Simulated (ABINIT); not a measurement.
# CsSnBr3 (Pm-3m): G0W0 in ABINIT against the bands in the self-energy, part 2 of 2

Aim: move the bands in the self-energy of a G0W0 run on CsSnBr3 (Pm-3m) over a wide range.

ABINIT 10.8.3; PBE and many-body steps on it, plane waves. Known limits of the many-body steps: not at the basis limit; exchange with frozen shells missing; screening runs away on this mesh; no spin-orbit coupling; coarse k mesh.

So far. Step 2 (Screening, 2×2×2 mesh, 616 bands, screening to 217.7 eV): Local fields lower ε∞ by 20 %. The value itself is an artefact of the mesh, where one narrow direct gap carries too much weight.

## Step 6: 172 bands

Level of this step: G0W0 on PBE, plane waves, norm-conserving pseudopotentials (ABINIT).

The self-energy is evaluated for the states that the input lists, and the levels follow from it, in one-shot runs by the linearised quasiparticle equation.

Contents of run.abi:

```
acell 3*1.0 Angstrom
rprim 
  5.839005610000 0.000000000000 0.000000000000
  0.000000000000 5.839005610000 0.000000000000
  0.000000000000 0.000000000000 5.839005610000
ntypat 3
znucl 55 50 35
natom 5
typat 1 2 3 3 3
xred 
  0.000000000000 0.000000000000 0.000000000000
  0.500000000000 0.500000000000 0.500000000000
  0.500000000000 0.000000000000 0.500000000000
  0.500000000000 0.500000000000 0.000000000000
  0.000000000000 0.500000000000 0.500000000000
pp_dirpath "pseudos"
pseudos "Cs.upf, Sn.upf, Br.upf"
ecut 32
ngkpt 2 2 2
nshiftk 1
shiftk 0 0 0
kptopt 1
chksymbreak 0
istwfk *1
occopt 1
irdwfk 1
optdriver 4
nband 172
gwcalctyp 0
ecutsigx 32
symsigma 1
nkptgw 2
kptgw 
  0.5000000000 0.5000000000 0.5000000000
  0.0000000000 0.0000000000 0.0000000000
bdgw 
  19 25
  20 25
ecuteps 8
irdscr 1
ppmodel 1
indata_prefix "in"
outdata_prefix "out"
tmpdata_prefix "tmp"
```

Started as:

```bash
$ OMP_NUM_THREADS=1 mpirun -n 8 abinit run.abi > log
```

What it wrote:

```text
.Version 10.8.3 of ABINIT. v10.8.2 released Aug 2026.

 Symmetries : space group Pm -3 m (#221); Bravais cP (primitive cubic)
[... echo of the input left out ...]
== DATASET  1 ==================================================================
-   mpi_nproc: 8, omp_nthreads: 1 (-1 if OMP is not activated)

--- !DatasetInfo
iteration_state: {dtset: 1, }
dimensions: {natom: 5, nkpt: 4, mband: 172, nsppol: 1, nspinor: 1, nspden: 1, mpw: 11656, }
cutoff_energies: {ecut:  32.0, pawecutdg:  -1.0, }
[...]
Band     E0 <VxcDFT>   SigX SigC(E0)      Z dSigC/dE  Sig(E)    E-E0       E
[...]
24   6.058  -6.382  -2.748  -3.365   0.825  -0.212  -6.160   0.222   6.280
       25   6.058  -6.382  -2.748  -3.365   0.825  -0.212  -6.160   0.222   6.280

== END DATASET(S) ==============================================================
================================================================================

 -outvars: echo values of variables after computation  --------
           etotal      0.0000000000E+00
            nband         172
             nkpt           4
          spgroup         221
 [... the other variables as echoed above ...]

 Calculation completed.
```

It took 2.2 min on 8 MPI ranks of Intel Xeon Platinum 8488C (Sapphire Rapids), shared host; peak memory 7 GiB.

Numbers from this step:

* G0W0 gap on the points computed: 0.9930 eV
* starting gap on the mesh: 0.5042 eV
* k of the valence top: 0.5, 0.5, 0.5
* k of the conduction bottom: 0.5, 0.5, 0.5
* least direct G0W0 gap on the computed points: 0.9930 eV

The gap on the mesh goes from 0.50 eV to 0.99 eV, a correction of +0.49 eV.

## Step 7: 370 bands

Changes to run.abi since step 6:

```diff
@@ -27,3 +27,3 @@
 optdriver 4
-nband 172
+nband 370
 gwcalctyp 0
```

What it wrote:

```text
.Version 10.8.3 of ABINIT. v10.8.2 released Aug 2026.

 Symmetries : space group Pm -3 m (#221); Bravais cP (primitive cubic)
[... echo of the input left out ...]
== DATASET  1 ==================================================================
-   mpi_nproc: 8, omp_nthreads: 1 (-1 if OMP is not activated)

--- !DatasetInfo
iteration_state: {dtset: 1, }
dimensions: {natom: 5, nkpt: 4, mband: 370, nsppol: 1, nspinor: 1, nspden: 1, mpw: 11656, }
cutoff_energies: {ecut:  32.0, pawecutdg:  -1.0, }
[...]
Band     E0 <VxcDFT>   SigX SigC(E0)      Z dSigC/dE  Sig(E)    E-E0       E
[...]
24   6.058  -6.382  -2.748  -3.485   0.824  -0.213  -6.259   0.123   6.181
       25   6.058  -6.382  -2.748  -3.485   0.824  -0.213  -6.259   0.123   6.181

== END DATASET(S) ==============================================================
================================================================================

 -outvars: echo values of variables after computation  --------
           etotal      0.0000000000E+00
            nband         370
             nkpt           4
          spgroup         221
 [... the other variables as echoed above ...]

 Calculation completed.
```

It took 4.6 min on 8 MPI ranks; peak memory 8.2 GiB; 37 min of CPU time.

Numbers from this step:

| Quantity | Value |
| --- | --- |
| G0W0 gap on the points computed | 1.126 eV |
| starting gap on the mesh | 0.5042 eV |
| k of the valence top | 0.5, 0.5, 0.5 |
| k of the conduction bottom | 0.5, 0.5, 0.5 |
| least direct G0W0 gap on the computed points | 1.126 eV |

Against the run before, the gap moves by +0.133 eV.

## Step 8: 616 bands

Changes to run.abi since step 7:

```diff
@@ -27,3 +27,3 @@
 optdriver 4
-nband 370
+nband 616
 gwcalctyp 0
```

What it wrote:

```text
.Version 10.8.3 of ABINIT. v10.8.2 released Aug 2026.

 Symmetries : space group Pm -3 m (#221); Bravais cP (primitive cubic)
[... echo of the input left out ...]
== DATASET  1 ==================================================================
-   mpi_nproc: 8, omp_nthreads: 1 (-1 if OMP is not activated)

--- !DatasetInfo
iteration_state: {dtset: 1, }
dimensions: {natom: 5, nkpt: 4, mband: 616, nsppol: 1, nspinor: 1, nspden: 1, mpw: 11656, }
cutoff_energies: {ecut:  32.0, pawecutdg:  -1.0, }
[...]
Band     E0 <VxcDFT>   SigX SigC(E0)      Z dSigC/dE  Sig(E)    E-E0       E
[...]
24   6.058  -6.382  -2.748  -3.520   0.824  -0.214  -6.288   0.094   6.152
       25   6.058  -6.382  -2.748  -3.520   0.824  -0.214  -6.288   0.094   6.152

== END DATASET(S) ==============================================================
================================================================================

 -outvars: echo values of variables after computation  --------
           etotal      0.0000000000E+00
            nband         616
             nkpt           4
          spgroup         221
 [... the other variables as echoed above ...]

 Calculation completed.
```

Run time: 5.9 min. Hardware: 8 MPI ranks; peak memory 9.8 GiB; 47 min of CPU time.

This step gave:

```yaml
g0w0_gap_on_the_points_computed: 1.169 eV
starting_gap_on_the_mesh: 0.5042 eV
k_of_the_valence_top: 0.5, 0.5, 0.5
k_of_the_conduction_bottom: 0.5, 0.5, 0.5
least_direct_g0w0_gap_on_the_computed_points: 1.169 eV
```

Against the run before, the gap moves by +0.043 eV.

## Step 9: The runs together

Times are wall times on 8 MPI ranks of Intel Xeon Platinum 8488C (Sapphire Rapids), shared host, good to a factor of about two. A run's time includes the screening step that it read.

```tsv
run	mesh	bands	screening cutoff (eV)	DFT gap (eV)	gap on the mesh (eV)	direct (eV)	ε∞ used	time
30 bands	2×2×2	30	217.7	0.504	0.807	0.807	109.98	7 min
40 bands	2×2×2	40	217.7	0.504	0.738	0.738	109.98	7.1 min
75 bands	2×2×2	75	217.7	0.504	0.818	0.818	109.98	7.8 min
172 bands	2×2×2	172	217.7	0.504	0.993	0.993	109.98	8.8 min
370 bands	2×2×2	370	217.7	0.504	1.126	1.126	109.98	11 min
616 bands	2×2×2	616	217.7	0.504	1.169	1.169	109.98	12 min
```

## Step 10: Outcome

| Quantity | Value |
| --- | --- |
| 30 bands | 0.807 eV |
| 40 bands | 0.738 eV |
| 75 bands | 0.818 eV |
| 172 bands | 0.993 eV |
| 370 bands | 1.126 eV |
| 616 bands | 1.169 eV |
| known limits | not at the basis limit; exchange with frozen shells missing; screening runs away on this mesh; no spin-orbit coupling; coarse k mesh |

**Reading.** The setting moved: bands in the self-energy. From 30 bands to 616 bands the gap moves by +0.36 eV, not steadily: it passes through 0.74 eV. The last step still moves it by +0.043 eV. Bands and screening cutoff are coupled, so a series along one setting does not show full convergence. Bands and cutoff are finite, so the gap is not at the basis limit. The miss can reach some tenths of an eV and take either sign; the mesh is an error of its own. In the G0W0 runs levels were corrected at 2 k points alone, so a gap called «on the mesh» is the least over those, and an edge elsewhere would be missed. The 2×2×2 mesh is coarse for this cell, which bears on the long-range parts of exchange and screening. This is the ideal cubic cell; many perovskites, halides above all, are cubic only on average, and local tilts or off-centring can widen the gap. The norm-conserving file of at least one element keeps a d shell over frozen s and p shells of the same row. Exchange with those shells is missing from the self-energy, an error of 0.3 to 0.9 eV in cases checked, whose sign depends on which edge lies on those atoms. For the PBE start: On this mesh the RPA ε∞ passes 90, more than nearly any semiconductor shows; a coarse mesh does this where one point with a narrow direct gap carries much weight. The screening is then too strong, and the G0W0 gap should not be taken as the material's. The many-body steps are scalar-relativistic: spin-orbit coupling is not in them.

[Paths, hosts, dates, memory and timing lines, banners, echoed tables and standing remarks are left out of the program output.]

[Logs are printed without paths, hosts, clocks, repeated set-up lines and the standing remarks that a program may print on its own settings, such as how far it seeks lower states.]

[Runs of the session that timed out or met a known fault of the program may be left out.]

[Hosts, paths, dates, database ids (printed as entryN), source tags and the programs' standing remarks are cut or masked in the printed files.]

[G0W0 gaps are taken among the corrected bands and points alone; a level outside them can change the order at an edge.]

[Where the unnamed code stands beside ABINIT at settings called matched, ABINIT's density can come from a denser mesh and the files from another edition; pairs whose starting gaps differed by over 0.03 eV were left out, so agreement reads better than it is.]
